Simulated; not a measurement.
## Magnetic state of EuGa4 from several starts

Aim: find out whether EuGa4 carries moments, and which collinear order costs least.

Method: LDA with U = 6 eV on Eu f; plane-wave spin-polarised DFT, collinear, default PAW files, self-consistent single point.

**Measured values to reproduce.**

For EuGa4, BaAl4-type tetragonal (Ga self-flux grown single crystal, 4.5 K), “Magnetic structure of divalent europium compound EuGa4 studied by single crystal time-of-flight neutron diffraction” (2016, arxiv:1607.02239) gives, by single-crystal TOF neutron diffraction refinement: moment (ordered moment per Eu, within the basal plane) 6.4 ± 0.2 μB [measured at 4.5 K, not extrapolated to zero; Eu2+ form factor assumed, two-domain model …].

The database entry behind the starting cell differs from later determinations by our own check (about 0.5 % long), so it need not match the best structure at ambient conditions.

### 1. Set-up

The structure is tetragonal, space group I4/mmm (No. 139). Conventional cell: a = 4.420 Å, b = 4.420 Å, c = 10.720 Å, α = 90.00°, β = 90.00°, γ = 90.00°. Nearest to Eu lie 16 Ga at 3.38 to 3.47 Å. Nearest to Ga lie 8 Ga at 2.61 to 3.13 Å and 4 Eu at 3.47 Å. Nearest to Ga lie 5 Ga at 2.57 to 2.61 Å and 4 Eu at 3.38 Å. Farther neighbours are not listed.

### 2. Start 1: ferro +

A self-consistent run from these starting moments shows which magnetic state they lead to.

All moments start parallel, the simplest order.

File input.yaml:

```yaml
crystal:
  lattice:
    - [-2.21, 2.21, 5.36]
    - [2.21, -2.21, 5.36]
    - [2.21, 2.21, -5.36]
  atoms:
    - { symbol: Eu, position: [0.0, 0.0, 0.0], spin: 7.0 }
    - { symbol: Ga, position: [0.75, 0.25, 0.5] }
    - { symbol: Ga, position: [0.25, 0.75, 0.5] }
    - { symbol: Ga, position: [0.38, 0.38, 0.0] }
    - { symbol: Ga, position: [0.62, 0.62, 0.0] }
magnetization:
  spin_polarized: true
kpoints:
  mp_grid: { grid: [12, 12, 12] }
hamiltonian:
  xc: lda
  hubbard: { sites: [{ species: Eu, l: f, u_eff: 6.0 }] }
scf:
  occupations: { method: fermi_dirac, width: 0.15 }
checkpoint:
  write: ground.run
  compress: false
  write_wavefunctions: false
  write_every: 100000
```

Command:

```console
$ dft run input.yaml --threads 4 --pin off --max-ram 8192MiB --backend cpu --events-out ev --progress --plain --runs-dir out
```

Numbers of over 12 decimals in the logs are rounded to 6 here.

Output:

```text
Eu: projections on atomic orbitals take those of the free atom [Kr 4d10] 4f7 5s2 5p6 5d0 6s2, of charge +0.00 (hamiltonian.pseudopotentials.projection_atoms); the dataset's partial waves leave at most 1.0e-3 of an orbital's norm unspanned inside its sphere
Ga: projections on atomic orbitals take those of the free atom [Ar] 3d10 4s2 4p1, of charge +0.00 (hamiltonian.pseudopotentials.projection_atoms); the dataset's partial waves leave at most 1.1e-6 of an orbital's norm unspanned inside its sphere
band count auto-derived: 47 (N_el = 69.0; filled up to band 35; 46 by the electrons, moments and atoms)
Engine: dft, aarch64-unknown-linux-gnu
Pseudopotentials: kind: paw
Pseudopotential: Eu, paw, valence charge 17, recommended cutoff 420 eV (normal), Eu.paw
Pseudopotential: Ga, paw, valence charge 13, recommended cutoff 420 eV (normal), Ga.paw
Functional definition: SPW92
  exchange = slater_x
  correlation = pw_c
Crystal: 5 atoms, lattice volume = 104.715 Å³
Basis set: ecut = 420 eV, 2081 PW (Γ)
Bands: 48, of which v1, the nominal top of the filled ones, is band 35 counted from 1 (34 counted from 0)
Symmetry: 16 space group operations
Space group: I4/mmm (ITA 139), of the structure as read, at distance tolerance 4.7e-5 Å
Magnetic group: BNS 139.531 (UNI 1191), of the structure as read, at distance tolerance 4.7e-5 Å
k-points: 163 of 1728
Non-local potential: Eu, projectors of the file, l = 0: 3, l = 1: 2, l = 2: 2, l = 3: 3
Non-local potential: Ga, projectors of the file, l = 0: 2, l = 1: 2, l = 2: 3, l = 3: 1
PAW form: soft (Blöchl's): semilocal exchange-correlation on the pseudo side does not see the compensation charge
PAW frozen core: Eu, regenerated for the run's functional, and the local potential with it (the file was generated under x = pbe(κ = 0.804, μ = 0.219515), c = pbe(β = 0.066725))
PAW frozen core: Ga, regenerated for the run's functional, and the local potential with it (the file was generated under x = pbe(κ = 0.804, μ = 0.219515), c = pbe(β = 0.066725))
PAW one-centre angular grid: Eu, 590 points (default); XC on 64 Gauss nodes
PAW one-centre angular grid: Ga, 590 points (default); XC on 64 Gauss nodes
Initial density: superposition of atomic densities (chi_scale 0.1, normalization cell)
Initial wavefunctions: pseudopotential atomic-orbital guess
Functional: x = slater, c = lda
SCF iter   1: F=—  HF=-23394.078178 eV  |F-HF|=—  |Δ(HF+E_count)|=         —  Δρ=3.88e-2 (↑3.88e-2 ↓2.50e-2)  dr2=1.79e0  dr2_m=4.94e-1  M=6.947 μB ∫|m|=7.067 μB  β_m=0.30  ethr=3.10e-3  ⟨swp⟩=6.0  Hψ=65681  notcnv=0  defer=107
preconditioner: auto → Kerker (q_TF=auto, 2.545 Å⁻¹)  [metal: Δε(μ)=0.007 eV  Ē_g=15.527 eV  σ=0.150 eV  W_gap=0.01  n_scr=32 (ndim 8)  ℏωp=29.7 eV  f_vac=0.000  D(μ)=1.39/eV (n_scr^D=10)]
spin=Collinear: Kerker preconditioning applied to the charge; magnetization (m = ρ↑ − ρ↓) channel mixes plain (no charge-response kernel on spin).
SCF iter   2: F=—  HF=-23394.574850 eV  |F-HF|=—  |Δ(HF+E_count)|=   4.97e-1  Δρ=2.56e-2 (↑2.56e-2 ↓1.73e-2)  dr2=7.86e-1  dr2_m=2.23e-1  M=6.974 μB ∫|m|=7.105 μB  β_m=0.49  ethr=2.59e-3  ⟨swp⟩=3.0  Hψ=25368  notcnv=0
SCF iter   3: F=—  HF=-23395.459303 eV  |F-HF|=—  |Δ(HF+E_count)|=   8.84e-1  Δρ=1.14e-2 (↑1.14e-2 ↓6.05e-3)  dr2=2.23e-1  dr2_m=2.60e-2  M=7.033 μB ∫|m|=7.173 μB  β_m=0.64  ethr=1.14e-3  ⟨swp⟩=3.2  Hψ=41408  notcnv=0  defer=1
SCF iter   4: F=—  HF=-23395.607651 eV  |F-HF|=—  |Δ(HF+E_count)|=   1.48e-1  Δρ=2.33e-3 (↑2.33e-3 ↓2.30e-3)  dr2=1.37e-2  dr2_m=1.79e-3  M=7.048 μB ∫|m|=7.182 μB  β_m=0.67  ethr=3.23e-4  ⟨swp⟩=3.2  Hψ=39114  notcnv=0
SCF iter   5: F=—  HF=-23395.616888 eV  |F-HF|=—  |Δ(HF+E_count)|=   9.24e-3  Δρ=1.46e-3 (↑1.46e-3 ↓9.79e-4)  dr2=3.56e-3  dr2_m=4.71e-4  M=7.039 μB ∫|m|=7.173 μB  β_m=0.75  ethr=1.98e-5  ⟨swp⟩=2.0  Hψ=29052  notcnv=0
SCF iter   6: F=—  HF=-23395.620002 eV  |F-HF|=—  |Δ(HF+E_count)|=   3.11e-3  Δρ=6.80e-4 (↑6.80e-4 ↓5.62e-4)  dr2=1.20e-3  dr2_m=5.73e-5  M=7.034 μB ∫|m|=7.168 μB  β_m=0.86  ethr=5.16e-6  ⟨swp⟩=2.0  Hψ=28738  notcnv=0
SCF iter   7: F=—  HF=-23395.620168 eV  |F-HF|=—  |Δ(HF+E_count)|=   1.66e-4  Δρ=2.14e-4 (↑2.14e-4 ↓1.81e-4)  dr2=1.72e-4  dr2_m=6.19e-6  M=7.034 μB ∫|m|=7.169 μB  β_m=0.93  ethr=1.73e-6  ⟨swp⟩=2.6  Hψ=27636  notcnv=0
SCF iter   8: F=—  HF=-23395.620207 eV  |F-HF|=—  |Δ(HF+E_count)|=   3.91e-5  Δρ=7.61e-5 (↑7.61e-5 ↓5.01e-5)  dr2=1.77e-5  dr2_m=9.92e-7  M=7.034 μB ∫|m|=7.169 μB  β_m=0.87  ethr=2.50e-7  ⟨swp⟩=2.5  Hψ=26850  notcnv=0
Initial density: handed on by an earlier stage of this run
iter 1 solved again at ethr=2.78e-8 eV; its pass at ethr=1.45e-6 eV (dr2=1.92e-5 eV) is discarded
SCF iter   1: F=—  HF=-23395.620214 eV  |F-HF|=—  |Δ(HF+E_count)|=         —  Δρ=1.26e-4 (↑1.26e-4 ↓5.06e-5)  dr2=2.93e-5  dr2_m=3.63e-6  M=7.033 μB ∫|m|=7.169 μB  ethr=2.78e-8  ⟨swp⟩=2.0  Hψ=109645  notcnv=0
iteration 1: the SCF starts in the orbital order of the open f shells that the search before it chose, by its bands or by converging an SCF in each of two, with that order's moments; no other order was found more than 0.2 meV higher (one found slightly lower counts as degenerate)
preconditioner: auto → Kerker (q_TF=auto, 2.545 Å⁻¹)  [metal: Δε(μ)=0.003 eV  Ē_g=16.469 eV  σ=0.150 eV  W_gap=0.00  n_scr=32 (ndim 8)  ℏωp=29.7 eV  f_vac=0.000  D(μ)=1.37/eV (n_scr^D=10)]
spin=Collinear: Kerker preconditioning applied to the charge; magnetization (m = ρ↑ − ρ↓) channel mixes plain (no charge-response kernel on spin).
SCF iter   2: F=—  HF=-23395.620258 eV  |F-HF|=—  |Δ(HF+E_count)|=   4.35e-5  Δρ=2.09e-4 (↑2.09e-4 ↓9.07e-5)  dr2=1.20e-4  dr2_m=6.49e-6  M=7.034 μB ∫|m|=7.170 μB  β_m=0.30  ethr=2.78e-8  ⟨swp⟩=2.8  Hψ=28068  notcnv=0
SCF iter   3: F=—  HF=-23395.620220 eV  |F-HF|=—  |Δ(HF+E_count)|=   3.78e-5  Δρ=6.46e-5 (↑6.46e-5 ↓4.67e-5)  dr2=3.69e-5  dr2_m=1.80e-7  M=7.034 μB ∫|m|=7.169 μB  β_m=0.35  ethr=2.78e-8  ⟨swp⟩=2.0  Hψ=26936  notcnv=0
SCF iter   4: F=—  HF=-23395.620213 eV  |F-HF|=—  |Δ(HF+E_count)|=   6.91e-6  Δρ=2.83e-5 (↑2.70e-5 ↓2.83e-5)  dr2=1.39e-5  dr2_m=4.90e-8  M=7.034 μB ∫|m|=7.169 μB  β_m=0.68  ethr=2.78e-8  ⟨swp⟩=2.5  Hψ=27624  notcnv=0
SCF iter   5: F=—  HF=-23395.620209 eV  |F-HF|=—  |Δ(HF+E_count)|=   4.51e-6  Δρ=1.27e-5 (↑1.27e-5 ↓7.49e-6)  dr2=5.14e-7  dr2_m=2.33e-8  M=7.033 μB ∫|m|=7.169 μB  β_m=0.77  ethr=2.02e-8  ⟨swp⟩=2.0  Hψ=18034  notcnv=0
SCF iter   6: F=—  HF=-23395.620209 eV  |F-HF|=—  |Δ(HF+E_count)|=   3.26e-8  Δρ=7.12e-6 (↑7.12e-6 ↓6.08e-6)  dr2=1.24e-7  dr2_m=8.30e-9  M=7.033 μB ∫|m|=7.169 μB  β_m=0.67  ethr=7.45e-10  ⟨swp⟩=2.0  Hψ=26613  notcnv=0
SCF iter   7: F=-23395.620208 eV  HF=-23395.620208 eV  |F-HF|=1.78e-9  |Δ(HF+E_count)|=   1.17e-7  Δρ=1.38e-6 (↑1.33e-6 ↓1.38e-6)  dr2=8.59e-9  dr2_m=4.59e-10  M=7.033 μB ∫|m|=7.169 μB  ethr=1.45e-10  ⟨swp⟩=5.0  Hψ=49392  notcnv=0
SCF 1 converged in 7 iterations: F = -23395.620208 eV  dr2 = 8.59e-9
  greatest PAW one-centre occupation: 1.000 electrons in one spin orbital (limit 2), on the Eu atom at site 0 (counted from 0), in its partial waves of l = 0
SCF converged after 15 iterations (8 of them in the search for the orbital order of the open f shells)
Magnetization: 7.0334 μB (38.0167 up, 30.9833 down)
Absolute magnetization: 7.1656 μB (∫|ρ↑−ρ↓|, with the PAW one-centre terms)
Spin contamination: 0.0966 ħ² per cell (⟨S²⟩ above its minimum at these occupations)
Per-site moments (μB) at R_I (Å): [(6.941516, 1.394166), (-0.00960531, 1.077740), (-0.00960531, 1.077740), (-0.011154, 1.061280), (-0.011154, 1.061280)]
Free energy (F): -23395.620208 eV
Harris-Foulkes:  -23395.620208 eV  (|F-HF|=1.78e-9)
Internal energy: -23395.516312 eV  (E = F + TS)
E sigma→0 (E₀):  -23395.568260 eV
Entropy (-TS):   -0.103897 eV (-20.779 meV/atom)
Fermi energy:    10.508828 eV
--- Per-component energies (eV) ---
  E_band       = -140.229365
  E_kinetic    = 814.831014
  E_local      = -9236.466935  (includes V_loc(G=0)·N_el)
  E_nonlocal   = 2184.776129
  E_hartree    = 4213.694897
  E_xc         = -452.350503
  E_vxc        = -438.389828  (∫ρ·V_xc dr)
  E_hubbard    = 0.132585  (on-site DFT+U / exact-exchange correction)
  E_vhub       = -20.663036  (the Hubbard potential's part of the band-sum identity)
  E_paw        = -13834.283693  (= ΣΔE_a)
  E_vpaw       = -1871.704861  (= ΣTr[D̂ρ^β])
  E_aug_tail   = -0.000489  (compensation charges beyond the density's cutoff)
  E_ewald      = -7093.898124
  E_core_change = 8.048808  (= ΣΔE_core)
  E_smearing   = -0.103897  (= −TS)
  E_closure    = -0.000000  (closes the sum)
  Σ components = -23395.620208   (vs F -23395.620208, Δ=0.00e0)
--- Band table (eV; the first three rows and the last of 326) ---
  k-point 0 ↑: bands = [... 31 lower, 8.1285, 8.1958, 8.1958, 8.2133, 8.2466, 8.5555, 10.0978, 11.3025, ... 9 higher]
  k-point 1 ↑: bands = [... 31 lower, 8.1789, 8.1930, 8.1972, 8.2324, 8.2872, 9.3450, 9.7167, 10.4785, ... 9 higher]
  k-point 2 ↑: bands = [... 31 lower, 8.1852, 8.2050, 8.2108, 8.2381, 8.3408, 9.1626, 9.3933, 10.8271, ... 9 higher]
  k-point 162 ↓: bands = [... 31 lower, 11.7771, 12.0749, 12.0749, 13.0180, 13.1292, 14.3690, 14.3690, 14.5354, ... 9 higher]
Occupation matrices written to <dir>
```

The job ended after 71 s (4 threads of Arm Neoverse V1, shared host; peak memory 1.5 GiB; 4.2 min of CPU time).

Site moment by atom:

```
atom  site moment (μB)
 Eu1              6.94
 Ga2             -0.01
 Ga3             -0.01
 Ga4             -0.01
 Ga5             -0.01
```

The run ends ferromagnetic, with moments up to 6.94 μB.

### 3. Order 2, typed as antiferro q=(0,0,1/2) +−

Wavevectors q are in fractions of the reciprocal vectors of the first cell as typed.

Now an order with opposed moments, at the same cutoff and smearing.

The cell is doubled to 10 atoms to hold this order.

input.yaml, the sections that differ from step 2:

```yaml
crystal:
  lattice:
    - [-2.21, 2.21, 5.36]
    - [2.21, -2.21, 5.36]
    - [4.42, 4.42, -10.72]
  atoms:
    - { symbol: Eu, position: [0.0, 0.0, 0.0], spin: 7.0 }
    - { symbol: Eu, position: [0.0, 0.0, 0.5], spin: -7.0 }
    - { symbol: Ga, position: [0.75, 0.25, 0.25] }
    - { symbol: Ga, position: [0.75, 0.25, 0.75] }
    - { symbol: Ga, position: [0.25, 0.75, 0.25] }
    - { symbol: Ga, position: [0.25, 0.75, 0.75] }
    - { symbol: Ga, position: [0.38, 0.38, 0.0] }
    - { symbol: Ga, position: [0.38, 0.38, 0.5] }
    - { symbol: Ga, position: [0.62, 0.62, 0.0] }
    - { symbol: Ga, position: [0.62, 0.62, 0.5] }
kpoints:
  mp_grid: { grid: [12, 12, 6] }
# magnetization, hamiltonian, scf, checkpoint: as in step 2
```

Output:

```text
[...]
Crystal: 10 atoms, lattice volume = 209.430 Å³
Basis set: ecut = 420 eV, 4107 PW (Γ)
Bands: 94, of which v1, the nominal top of the filled ones, is band 69 counted from 1 (68 counted from 0)
Symmetry: 8 space group operations
[...]
k-points: 154 of 864
[...]
Starting magnetic order: antiferromagnet; a translation exchanges its spin sublattices: spin-degenerate at every k-point
[...]
SCF iter   1: F=—  HF=-46788.132933 eV  |F-HF|=—  |Δ(HF+E_count)|=         —  Δρ=3.28e-2 (↑3.28e-2 ↓3.28e-2)  dr2=3.61e0  dr2_m=9.96e-1  M=-0.000 μB ∫|m|=14.044 μB  β_m=0.30  ethr=3.10e-3  ⟨swp⟩=5.5  Hψ=119227  notcnv=0  defer=156
[...]
SCF iter   6: F=-46791.240009 eV  HF=-46791.240009 eV  |F-HF|=2.29e-8  |Δ(HF+E_count)|=   3.84e-8  Δρ=2.69e-6 (↑2.68e-6 ↓2.69e-6)  dr2=4.69e-8  dr2_m=3.16e-9  M=-0.000 μB ∫|m|=14.288 μB  ethr=7.25e-11  ⟨swp⟩=7.5  Hψ=106999  notcnv=0
SCF 1 converged in 6 iterations: F = -46791.240009 eV  dr2 = 4.69e-8
[...]
SCF converged after 14 iterations (8 of them in the search for the orbital order of the open f shells)
Magnetization: -0.0000 μB (69.0000 up, 69.0000 down)
Absolute magnetization: 14.2926 μB (∫|ρ↑−ρ↓|, with the PAW one-centre terms)
[...]
Per-site moments (μB) at R_I (Å): [(6.946027, 1.394166), (-6.946027, 1.394166), (7.288478116695653e-10, 1.077740), (7.288478425376551e-10, 1.077740), (7.288477133070586e-10, 1.077740), (7.288477467063034e-10, 1.077740), (0.00111225, 1.061280), (-0.00111223, 1.061280), (0.00111225, 1.061280), (-0.00111223, 1.061280)]
Free energy (F): -46791.240009 eV
[...]
Internal energy: -46791.032349 eV  (E = F + TS)
E sigma→0 (E₀):  -46791.136179 eV
Entropy (-TS):   -0.207660 eV (-20.766 meV/atom)
Fermi energy:    10.508881 eV
[...]
--- Band table (eV; the first three rows and the last of 308) ---
  k-point 0 ↑: bands = [... 65 lower, 8.3184, 8.4212, 8.5341, 10.2547, 11.2682, 11.2737, 11.6054, 11.8635, ... 21 higher]
  k-point 1 ↑: bands = [... 65 lower, 8.3507, 8.4627, 9.2965, 9.8299, 10.4749, 11.8564, 11.8742, 11.9631, ... 21 higher]
  k-point 2 ↑: bands = [... 65 lower, 8.3589, 8.4975, 9.2600, 9.3966, 10.8223, 11.3967, 12.4467, 12.7297, ... 21 higher]
  k-point 153 ↓: bands = [... 65 lower, 9.4632, 9.5154, 9.7305, 9.7430, 11.3402, 11.5743, 12.0019, 12.0790, ... 21 higher]
Occupation matrices written to <dir>
```

Wall time 5.1 min (4 threads); peak memory 4.5 GiB.

Site moment by atom:

```
atom  site moment (μB)
 Eu1              6.95
 Eu2             -6.95
 Ga3              0.00
 Ga4              0.00
 Ga5              0.00
 Ga6              0.00
 Ga7              0.00
 Ga8              0.00
 Ga9              0.00
Ga10              0.00
```

The run ends antiferromagnetic, with moments up to 6.95 μB.

### 4. Start 3: antiferro q=(1/2,1/2,1/2) +−

A self-consistent run from these starting moments shows which magnetic state they lead to.

The cell is doubled to 10 atoms to hold this order.

This run holds the same structure in another cell (a 6.205 → 12.409 Å, b 6.205 → 10.720 Å, c 12.409 → 4.420 Å, α 138.3 → 90.0°, β 138.3 → 69.1°, γ 60.5 → 30.2°).

input.yaml, the sections that differ from step 3:

```yaml
crystal:
  lattice:
    - [-4.42, 4.42, 10.72]
    - [0.0, 0.0, 10.72]
    - [0.0, 4.42, 0.0]
  atoms:
    - { symbol: Eu, position: [0.0, 0.0, 0.0], spin: 7.0 }
    - { symbol: Eu, position: [0.5, 0.0, 0.0], spin: -7.0 }
    - { symbol: Ga, position: [0.0, 0.25, 0.5] }
    - { symbol: Ga, position: [0.5, 0.25, 0.5] }
    - { symbol: Ga, position: [0.5, 0.75, 0.5] }
    - { symbol: Ga, position: [0.0, 0.75, 0.5] }
    - { symbol: Ga, position: [0.0, 0.38, 0.0] }
    - { symbol: Ga, position: [0.5, 0.38, 0.0] }
    - { symbol: Ga, position: [0.0, 0.62, 0.0] }
    - { symbol: Ga, position: [0.5, 0.62, 0.0] }
kpoints:
  mp_grid: { grid: [6, 12, 12] }
# magnetization, hamiltonian, scf, checkpoint: as in step 3
```

Output:

```text
[...]
k-point 1 ↑: bands = [... 65 lower, 9.2891, 9.8286, 10.4515, 10.4989, 10.9762, 11.0600, 11.2617, 11.8439, ... 21 higher]
  k-point 2 ↑: bands = [... 65 lower, 9.3989, 10.0543, 10.2870, 10.3395, 10.5643, 10.8408, 11.7431, 11.9418, ... 21 higher]
  k-point 99 ↓: bands = [... 65 lower, 8.3957, 8.3957, 8.4148, 8.4148, 10.3997, 10.6818, 13.3573, 13.3573, ... 21 higher]
Occupation matrices written to <dir>
[key lines of the parts left out:]
SCF converged after 14 iterations (8 of them in the search for the orbital order of the open f shells)
Magnetization: -0.0000 μB (69.0000 up, 69.0000 down)
Free energy (F): -46791.246210 eV
Fermi energy:    10.507637 eV
```

The job ended after 3.8 min (4 threads; peak memory 3.3 GiB; 15 min of CPU time).

[end of part 1 of 2]

[Logs and program files are shortened in this print: banners, set-up blocks, solver, clock and traceback lines can be left out without a mark of their own.]

[Logs are printed without paths, hosts, clocks, repeated set-up lines and the standing remarks that a program may print on its own settings, such as how far it seeks lower states.]

[Hosts, paths, dates, database ids (printed as entryN), source tags and the programs' standing remarks are cut or masked in the printed files.]

[Where a cell is said to come from a database of computed structures, the database is the Materials Project.]
